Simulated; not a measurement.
Computed results, one entry a study.

```xyz
2
Lattice="1.244 0.718 3.224 -1.244 0.718 3.224 0.000 -1.437 3.224" Properties=species:S:1:pos:R:3 pbc="T T T" subject="Beyond Born charges in BN" method="DFT LDA, scalar-relativistic, plane waves, norm-conserving pseudopotentials" program="unnamed code" settings_of_one_run="cutoff 1142.88 eV, 12×12×12 k-mesh, fixed occupations, PAW set nc" cost="3 runs, 37 min in all on 4 threads of AMD EPYC (Zen 3), shared host (the runs of this entry)" largest_quadrupole_component_12x12x12_mesh="2.26 e·Å" largest_clamped_ion_piezoelectric_component="1.13 C/m²"
B     0.000    0.000    0.003
N     0.000    0.000    6.454
```

[Launcher and loader lines and one remark on files are left out of these logs.]

[Logs are printed without paths, hosts, clocks, repeated set-up lines and the standing remarks that a program may print on its own settings, such as how far it seeks lower states.]

[Hosts, paths, dates, database ids (printed as entryN), source tags and the programs' standing remarks are cut or masked in the printed files.]
